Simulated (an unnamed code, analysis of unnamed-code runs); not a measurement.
## Vibrations at H_i in AlH3 (R-3c)

Aim: the vibrational modes that H_i brings to AlH3 (R-3c) at charge +1. Model: a cell of 64 host atoms with 1 H put in, relaxed beforehand.

Calculated with the unnamed code; plane-wave PAW DFT, r2SCAN; finite-displacement force constants among the atoms nearest to a defect, the others at rest.

### Step 1. Starting point

The cell holds 65 atoms: 16 Al and 49 H. Its edges and angles: a = 9.364 Å, b = 9.364 Å, c = 9.364 Å, α = 56.5°, β = 56.5°, γ = 56.5°. It derives from AlH3 (space group R-3c). Nearest the centre at fractional (0.091, 0.091, 0.091): H65 at 1.32 Å, H22 at 1.66 Å, H36 at 1.76 Å, H15 at 1.82 Å, H16 at 1.82 Å, H37 at 1.83 Å, H19 at 1.88 Å, Al2 at 2.15 Å. The cell carries charge +1.

The cell's shortest repeat is 8.9 Å.

### Step 2. Vibrational modes, charge +1

Forces under small displacements give the force constants. A mode that lives on the defect needs only the atoms around it, at up to six displacements each.

The 5 atoms nearest to the defect's starting centre are displaced in turn, the others stay at rest.

The choice cuts a shell of neighbours at 1.83 Å, so modes on the outermost atoms depend on the cut, which can also split degenerate modes.

phon.qp1/input.yaml reads:

```yaml
crystal:
  lattice:
    - [4.43282735, 2.5592941, 7.84086127]
    - [-4.43282735, 2.5592941, 7.84086127]
    - [0.0, -5.11858809, 7.8408613]
  atoms:
    - { symbol: Al, position: [0.25011583356, 0.25163817906, 0.24787858611] }
    - { symbol: Al, position: [-0.00051145703, 0.00112347043, -0.0026473475] }
    - { symbol: H, position: [0.19069908711, 0.37426266782, 0.05780802663] }
    - { symbol: H, position: [0.3664665306, 0.05587199226, 0.19330007677] }
    - { symbol: H, position: [0.44705149375, 0.30298199549, 0.11670052642] }
    - { symbol: H, position: [0.12404509143, 0.44401416496, 0.30503544743] }
    - { symbol: H, position: [0.30808277629, 0.1266191679, 0.43865316229] }
    - { symbol: H, position: [0.05329038024, 0.19204619199, 0.38159800187] }
    - { symbol: Al, position: [0.25020628146, 0.25147092846, 0.74703604291] }
    - { symbol: Al, position: [-0.02462061626, 0.01452274797, 0.53229456932] }
    - { symbol: H, position: [0.19226867271, 0.3777839008, 0.55412948933] }
    - { symbol: H, position: [0.37509920482, 0.06023236684, 0.68794793651] }
    - { symbol: H, position: [0.44215686329, 0.31032993987, 0.62088965008] }
    - { symbol: H, position: [0.12480264884, 0.44239266029, 0.80660382173] }
    - { symbol: H, position: [0.30903981337, 0.1240656331, 0.93927799798] }
    - { symbol: H, position: [0.05891797509, 0.19118487658, 0.8747254389] }
    - { symbol: Al, position: [0.27424025778, 0.71671126483, 0.2344550921] }
    - { symbol: Al, position: [-0.00059266616, 0.50195492954, -0.002472701] }
    - { symbol: H, position: [0.19631251218, 0.86740336751, 0.05695271863] }
    - { symbol: H, position: [0.38779552905, 0.52593483762, 0.19633873552] }
    - { symbol: H, position: [0.43889717586, 0.8079684429, 0.12279299076] }
    - { symbol: H, position: [0.16691269654, 0.98678287653, 0.26018631036] }
    - { symbol: H, position: [0.30849519752, 0.6345110005, 0.43062071785] }
    - { symbol: H, position: [0.06532885987, 0.69490786971, 0.36782765658] }
    - { symbol: Al, position: [0.24992784769, 0.75066791907, 0.74870301662] }
    - { symbol: Al, position: [-0.0003091865, 0.50029159272, 0.49832501075] }
    - { symbol: H, position: [0.18429075272, 0.88116552705, 0.55408729955] }
    - { symbol: H, position: [0.36972722563, 0.56207038401, 0.68716989304] }
    - { symbol: H, position: [0.44051934622, 0.80891543602, 0.62245684711] }
    - { symbol: H, position: [0.12556482893, 0.94395919376, 0.8049778023] }
    - { symbol: H, position: [0.30921091843, 0.62239979861, 0.94122499394] }
    - { symbol: H, position: [0.0573453369, 0.69486310625, 0.87121317297] }
    - { symbol: Al, position: [0.74846912429, 0.25391627286, 0.24574017171] }
    - { symbol: Al, position: [0.50116127126, 0.0032525942, -0.00493907668] }
    - { symbol: H, position: [0.69714078918, 0.37367355222, 0.05022503649] }
    - { symbol: H, position: [0.88313583417, 0.0556866545, 0.19312254897] }
    - { symbol: H, position: [0.94058551555, 0.30970241836, 0.12493496682] }
    - { symbol: H, position: [0.62420017326, 0.44523237385, 0.3039621951] }
    - { symbol: H, position: [0.81074143307, 0.12617619118, 0.44102111191] }
    - { symbol: H, position: [0.56008717533, 0.19294840262, 0.37006406975] }
    - { symbol: Al, position: [0.7432691572, 0.25815449885, 0.75430426223] }
    - { symbol: Al, position: [0.50020696157, 0.00076395608, 0.49743597021] }
    - { symbol: H, position: [0.69306294373, 0.37208498118, 0.55804469547] }
    - { symbol: H, position: [0.8618125412, 0.05264539071, 0.72307054519] }
    - { symbol: H, position: [0.940399521, 0.30776809489, 0.62660063701] }
    - { symbol: H, position: [0.62480269521, 0.45526036215, 0.79373700685] }
    - { symbol: H, position: [0.80255633634, 0.13228433833, 0.94601114357] }
    - { symbol: H, position: [0.55246911831, 0.19877525958, 0.87531714199] }
    - { symbol: Al, position: [0.7494172713, 0.75155370201, 0.24822858684] }
    - { symbol: Al, position: [0.50634302716, 0.49468810713, -0.00915886994] }
    - { symbol: H, position: [0.68953582854, 0.87893853924, 0.05604043133] }
    - { symbol: H, position: [0.8745189382, 0.56103540907, 0.18876712676] }
    - { symbol: H, position: [0.94153490859, 0.81033996385, 0.12236905044] }
    - { symbol: H, position: [0.62480998395, 0.94338922968, 0.30560184933] }
    - { symbol: H, position: [0.80909830026, 0.626523876, 0.44008079232] }
    - { symbol: H, position: [0.55781159907, 0.6928419927, 0.37362461685] }
    - { symbol: Al, position: [0.74865618901, 0.75150732475, 0.74801173004] }
    - { symbol: Al, position: [0.50096127719, 0.50098802768, 0.49747753137] }
    - { symbol: H, position: [0.69181195472, 0.87535845429, 0.55615082986] }
    - { symbol: H, position: [0.87989012814, 0.56181485642, 0.68692898169] }
    - { symbol: H, position: [0.94113207713, 0.81835141519, 0.61449656182] }
    - { symbol: H, position: [0.62542636147, 0.94504088369, 0.80373735869] }
    - { symbol: H, position: [0.80744349491, 0.62810415122, 0.93868210441] }
    - { symbol: H, position: [0.55655547999, 0.69094437468, 0.87691182007] }
    - { symbol: H, position: [0.08283037541, -0.01121188534, 0.26221836436] }
  host:
    repeats: [2, 2, 2]
    atoms:
      - { symbol: Al, position: [0.5, 0.5, 0.5] }
      - { symbol: Al, position: [0.0, 0.0, 0.0] }
      # ... 6 more atoms of the perfect host
total_charge: 1
basis:
  ecutwfc: 500
  xc_grid: 2
hamiltonian:
  xc: r2scan
kpoints:
  mp_grid: { grid: [1, 1, 1] }
scf:
  occupations: { method: fermi_dirac, width: 0.01 }
  max_iter: 60
output: {}
checkpoint:
  read: "../qp1.relax_smeared.run"
  write: "../phon.qp1.run"
  compress: false
  write_wavefunctions: false
  write_every: 100000
phonons:
  supercell: [1, 1, 1]
  displaced_sites: [14, 15, 21, 35, 64]
```

Launch:

```bash
$ dft run input.yaml --threads 4 --pin off --max-ram 7536MiB --backend cpu --events-out ev --progress --plain --runs-dir out
```

Numbers of over 12 decimals in the logs are rounded to 6 here.

What it wrote:

```text
[... repeated set-up lines and file paths are left out, and long positions are rounded to six places ...]
Warning: basis.xc_grid 2: finite-displacement phonons take 5 at the least, and a number is run as typed, so the frequencies can be off [figures from the program's tests cut]
Engine: dft, aarch64-unknown-linux-gnu
Pseudopotentials: kind: paw
Pseudopotential: Al, paw, valence charge 3, recommended cutoff 500 eV (meta_gga), Al.paw
Pseudopotential: H, paw, valence charge 1, recommended cutoff 500 eV (meta_gga), H.paw
Functional definition: r2SCAN
  parameter k0 = 0.174
  parameter k1 = 0.065
  parameter a1 = 4.9479
  exchange = r2scan_x(k0 = k0, k1 = k1, a1 = a1)
  correlation = r2scan_c
Crystal: 65 atoms, lattice volume = 533.723 Å³
Basis set: ecut = 500 eV, 13541 PW (Γ), exchange–correlation on 144×144×144 points (8 copies of the dense FFT grid, shifted against one another)
Bands: 113, of which v1, the nominal top of the filled ones, is band 48 counted from 1 (47 counted from 0)
Symmetry: 1 space group operations
k-points: 1
Non-local potential: Al, projectors of the file, l = 0: 2, l = 1: 2, l = 2: 1
Non-local potential: H, projectors of the file, l = 0: 2, l = 1: 1
PAW form: soft (Blöchl's): semilocal exchange-correlation on the pseudo side does not see the compensation charge
PAW frozen core: Al, regenerated for the run's functional (the file was generated under x = pbe(κ = 0.804, μ = 0.219515), c = pbe(β = 0.066725))
PAW one-centre angular grid: Al, 302 points (default); XC on 160 Gauss nodes
PAW one-centre angular grid: H, 302 points (default); XC on 160 Gauss nodes
Initial density: read from a saved state, or passed on in memory by an earlier SCF of this step, an earlier step, the calling program or the single point that the run made first
Initial wavefunctions: those read from a saved state, or passed on in memory by an earlier step or the calling program
Functional: x = r2scan, c = r2scan; τ floored in thin density (d = 2e-4 eV/Å³)
iter 1 solved again at ethr=9.86e-12 eV; its pass at ethr=3.10e-3 eV (dr2=9.47e-9 eV) is discarded
SCF iter   1: F=—  HF=-9433.262187 eV  |F-HF|=—  |Δ(HF+E_count)|=         —  Δρ=1.33e-6  dr2=9.47e-9  dr2_τ=1.27e-10  ethr=9.86e-12  ⟨swp⟩=1.0  Hψ=314  notcnv=0
preconditioner: auto → Resta (q_TF=auto, 2.050 Å⁻¹)  ε∞=2.7  [insulator: Δε(μ)=2.988 eV  Ē_g=12.187 eV  σ=0.010 eV  W_gap=1.00  n_scr=70 (ndim 8)  ℏωp=15.7 eV  f_vac=0.000  D(μ)=0.00/eV (n_scr^D=0)  ε∞_Penn≈2.7]
SCF iter   2: F=—  HF=-9433.262187 eV  |F-HF|=—  |Δ(HF+E_count)|=   3.79e-9  Δρ=8.17e-7  dr2=3.50e-9  dr2_τ=5.54e-11  ethr=9.86e-12  ⟨swp⟩=1.0  Hψ=113  notcnv=0
SCF iter   3: F=-9433.262187 eV  HF=-9433.262187 eV  |F-HF|=7.46e-11  |Δ(HF+E_count)|=   2.64e-9  Δρ=4.99e-8  dr2=1.18e-11  dr2_τ=2.45e-11  ethr=1.00e-12  ⟨swp⟩=3.0  Hψ=347  notcnv=0
SCF 1 converged in 3 iterations: F = -9433.262187 eV  dr2 = 1.18e-11
[...]
SCF 2 converged in 2 iterations: F = -9433.262187 eV  dr2 = 3.54e-12
[...]
SCF 3 converged in 6 iterations: F = -9433.262176 eV  dr2 = 2.84e-13
[...]
SCF 4 converged in 4 iterations: F = -9433.262178 eV  dr2 = 1.43e-13
[...]
SCF 5 converged in 6 iterations: F = -9433.262163 eV  dr2 = 4.37e-13
[...]
SCF 6 converged in 4 iterations: F = -9433.262163 eV  dr2 = 1.27e-13
[...]
SCF 7 converged in 6 iterations: F = -9433.262171 eV  dr2 = 3.02e-13
[...]
SCF 8 converged in 4 iterations: F = -9433.262171 eV  dr2 = 1.30e-13
[...]
SCF 9 converged in 6 iterations: F = -9433.262143 eV  dr2 = 2.48e-13
[...]
SCF 10 converged in 4 iterations: F = -9433.262175 eV  dr2 = 1.77e-13
[...]
SCF 11 converged in 5 iterations: F = -9433.262170 eV  dr2 = 3.92e-12
[...]
SCF 12 converged in 4 iterations: F = -9433.262185 eV  dr2 = 1.43e-13
[...]
SCF 13 converged in 6 iterations: F = -9433.262100 eV  dr2 = 3.85e-13
[...]
SCF 14 converged in 4 iterations: F = -9433.262145 eV  dr2 = 2.00e-13
[...]
SCF 28 converged in 4 iterations: F = -9433.262168 eV  dr2 = 1.23e-13
[...]
SCF 29 converged in 6 iterations: F = -9433.262174 eV  dr2 = 3.38e-13
[...]
SCF 30 converged in 4 iterations: F = -9433.262175 eV  dr2 = 1.27e-13
[...]
SCF 31 converged in 6 iterations: F = -9433.262171 eV  dr2 = 2.80e-13
[...]
SCF 32 converged in 4 iterations: F = -9433.262173 eV  dr2 = 1.21e-13
SCF converged after 2 iterations
Free energy (F): -9433.262187 eV
Harris-Foulkes:  -9433.262187 eV  (|F-HF|=1.82e-12)
Internal energy: -9433.262187 eV  (E = F + TS)
E sigma→0 (E₀):  -9433.262187 eV
Fermi energy:    2.446776 eV
--- Per-component energies (eV) ---
  E_band       = -225.662973
  E_kinetic    = 1083.815135
  E_local      = -744.638349  (includes V_loc(G=0)·N_el)
  E_nonlocal   = 214.635584
  E_hartree    = 194.189277
  E_xc         = -1041.552145
  E_vxc        = -1125.889513  (∫ρ·V_xc dr)
  E_paw        = -7594.862027  (= ΣΔE_a)
  E_vpaw       = -88.052773  (= ΣTr[D̂ρ^β])
  E_aug_tail   = -0.023406  (compensation charges beyond the density's cutoff)
  E_vtau       = 46.111795  (kinetic-family band-sum trace: ∫τ·v_τ [+ j·A + Jᵃ·Aᵃ] dr)
  E_ewald      = -1543.864528
  E_core_change = -0.961729  (= ΣΔE_core)
  E_smearing   = -0.000000  (= −TS)
  E_closure    = 0.000000  (closes the sum)
  E_deformation_potential = 10.310516  (in the stress; not in F)
  Σ components = -9433.262187   (vs F -9433.262187, Δ=0.00e0)
--- Forces (eV/Å), atoms counted from 1 ---
  atom   1  Al     0.00021401     0.00052590    -0.00025572
  atom   2  Al    -0.00030537    -0.00002885     0.00052779
  [... 6 atoms left out ...]
  atom   9  Al     0.00005794     0.00005244    -0.00026189
  [... 5 atoms left out ...]
  atom  15  H     -0.00025060    -0.00000849    -0.00002034
  atom  16  H     -0.00037075    -0.00013382     0.00016410
  [... 2 atoms left out ...]
  atom  19  H      0.00032900    -0.00007936     0.00012408
  [... 2 atoms left out ...]
  atom  22  H      0.00560611     0.00364660     0.00837493
  [... 10 atoms left out ...]
  atom  33  Al    -0.00021605     0.00073690    -0.00011087
  [... 2 atoms left out ...]
  atom  36  H      0.00002445    -0.00013362    -0.00051671
  atom  37  H      0.00002922     0.00036708    -0.00004250
  [... 27 atoms left out ...]
  atom  65  H     -0.00650427    -0.00298761    -0.00890103
  max |Σ_I F_I| component: 7.54e-4 eV/Å
--- Band table (eV) ---
  k-point 0: bands = ["-8.1812", "-6.8284", "-5.9480", "-5.6754", [... 105 left out ...] "13.1696", "13.2414", "13.6017", "13.7374"]
--- Phonons: 30 displaced members + reference (amplitude 0.0025 Å, Σ member SCF iterations 148) ---
  symmetry images taken by strict's conditions (phonons.symmetry_images: auto; settled by no image being taken that strict refuses)
  force constants formed among 5 of 65 sites (H 14, H 15, H 21, H 35, H 64); the other 60 at rest. The modes move the named sites alone.
  the frequencies, the zero-point energy and the sums are of the block with the acoustic sum rule laid on its rows. Row sums over every site: 5.4e-4 eV/Å² at the most
  transpose residual: 3.3e-4 eV/Å²
  largest component of a force at the reference: 8.9e-3 eV/Å on a named site, 7.7e-4 eV/Å on a site at rest
  frequencies among the named sites at Γ of the cell (cm⁻¹): 392.61 440.87 547.26 629.43 679.00 725.84 785.42 893.54 923.95 978.70 989.59 1602.35 1700.49 1805.51 3994.50
  unstable modes among the named sites: 0
  frequencies as built, with no sum rule (cm⁻¹): 392.61 440.73 547.18 629.40 679.00 725.82 785.41 893.53 923.94 978.69 989.57 1602.37 1700.50 1805.51 3994.50
  zero-point energy: 1.059386 eV/cell   skipped modes (ω ≤ 0): 0
  not written: the harmonic force-constant file, the file of eigenvectors (these modes' are written with the force constants), the density of states and the dispersion, which are of every site
```

Wall time 2.8 min (4 threads of Arm Neoverse N1, shared host); peak memory 0.84 GiB; 11 min of CPU time.

In the SCF lines HF is the Harris–Foulkes energy and dr2 the Hartree energy of the density residual, in eV; the loop may stop once dr2 is under the threshold and the program's other checks hold. Hψ counts applications of the Hamiltonian.

Frequencies (cm⁻¹): 393, 441, 547, 629, 679, 726, 785, 894, 924, 979, 990, 1602, 1700, 1806, 3994.

The highest modes, neighbours within 0.3 cm⁻¹ together, with the atoms that hold the largest share of the mass-weighted motion:

```csv
mode (cm⁻¹),modes,mostly on,share
3994,1,2 H atoms,1.00
1806,1,3 H atoms,1.00
1700,1,3 H atoms,1.00
1602,1,3 H atoms,1.00
990,1,H15,0.83
979,1,3 H atoms,1.00
924,1,3 H atoms,1.00
894,1,2 H atoms,1.00
785,1,3 H atoms,0.98
726,1,H15,0.80
679,1,3 H atoms,0.99
629,1,2 H atoms,0.99
```

Displacements in the mode at 3994 cm⁻¹, the longest set to 1:

```csv
atom,x,y,z
H65,0.50,0.28,0.82
H22,-0.50,-0.29,-0.82
```

### Step 3. What came out

```
atoms displaced      : 5
highest modes        : 3994, 1806, 1700, 1602 cm⁻¹
highest mode lies on : 2 H atoms, share 1.00
```

In words: The highest mode among the displaced atoms lies at 3994 cm⁻¹, with a share of 1.00 on 2 H atoms. More than 3 % above the host's highest zone-centre mode (2039 cm⁻¹, from a linear-response run of the host's unit cell, which may be at another functional or a lower cutoff, so it is good to some per cent) lie 3994 cm⁻¹ (2 H atoms). A mode above the host's spectrum can't spread into the crystal, and holding atoms can only lower the highest mode, so that one is local unless the host has higher modes off the zone centre. In the relaxed cell the nearest neighbours of H65 are H22 at 0.77 Å, H36 at 1.98 Å and H19 at 2.22 Å. The highest mode is shared by several hydrogen atoms, so no shift for one replaced atom is given for it. Limits: harmonic modes at zero temperature, the far atoms held, one cell of 65 atoms sampled at the zone centre, and r2SCAN's own bond lengths, which move frequencies by a few per cent. The run warns that the grid of the exchange–correlation energy is coarse for finite displacements.

[Logs are printed without paths, hosts, clocks, repeated set-up lines and the standing remarks that a program may print on its own settings, such as how far it seeks lower states.]

[Hosts, paths, dates, database ids (printed as entryN), source tags and the programs' standing remarks are cut or masked in the printed files.]

[For some hosts the program warned that the k-mesh of the response run may be too coarse for force constants and the static dielectric constant; such warnings are not shown here.]
